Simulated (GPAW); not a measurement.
Computed results, one entry a study.

```cif
data_ca3bin
_symmetry_space_group_name_H-M 'Pm-3m'
_symmetry_Int_Tables_number 221
_cell_length_a 4.8884
_cell_length_b 4.8884
_cell_length_c 4.8884
_cell_angle_alpha 90.000
_cell_angle_beta 90.000
_cell_angle_gamma 90.000
_cell_volume 116.82
loop_
_atom_site_label
_atom_site_type_symbol
_atom_site_symmetry_multiplicity
_atom_site_Wyckoff_symbol
_atom_site_fract_x
_atom_site_fract_y
_atom_site_fract_z
_atom_site_occupancy
Ca1 Ca 3 c 0.00000 0.50000 0.50000 1
Bi1 Bi 1 a 0.00000 0.00000 0.00000 1
N1 N 1 b 0.50000 0.50000 0.50000 1
_calc_subject 'Ca3BiN (Pm-3m): one start, several treatments of the self-energy'
_calc_method 'DFT, LDA, plane waves, PAW (and 3 further levels or steps)'
_calc_program 'GPAW 26.7.0'
_calc_settings_of_one_run 'cutoff 600 eV, GPAW PAW setups 1.2.1 data release, 2×2×2 k-mesh, nbands 403'
_calc_cost '6 runs, 4.3 min in all on 4 MPI ranks of Intel Xeon Platinum 8175M at 2.50GHz (Skylake/Cascade Lake), shared host (the runs of this entry)'
_calc_notes 'The cell and positions come from the Crystallography Open Database and are kept as given unless a step says otherwise. Limits: no spin-orbit coupling. Bands and cutoff are finite, so the gap is not at the basis limit. The miss can reach some tenths of an eV and take either sign; the mesh is an error of its own. The 2×2×2 mesh is coarse for this cell, which bears on the long-range parts of exchange and screening.'
_calc_g0w0_godby_needs_plasmon_pole '1.071 eV'
_calc_one_shot_hse06 '1.555 eV'
_calc_g0w0_extrapolated_in_the_cutoff '1.371 eV'
_calc_one_shot_hartree_fock '7.750 eV'
_calc_g0w0_full_frequency_hilbert_transform '1.121 eV'
_calc_known_limits 'not at the basis limit; no spin-orbit coupling; coarse k mesh'
```

[Paths, hosts, dates, memory and timing lines, banners, echoed tables and standing remarks are left out of the program output.]

[Logs are printed without paths, hosts, clocks, repeated set-up lines and the standing remarks that a program may print on its own settings, such as how far it seeks lower states.]

[Runs of the session that timed out or met a known fault of the program may be left out.]

[Hosts, paths, dates, database ids (printed as entryN), source tags and the programs' standing remarks are cut or masked in the printed files.]
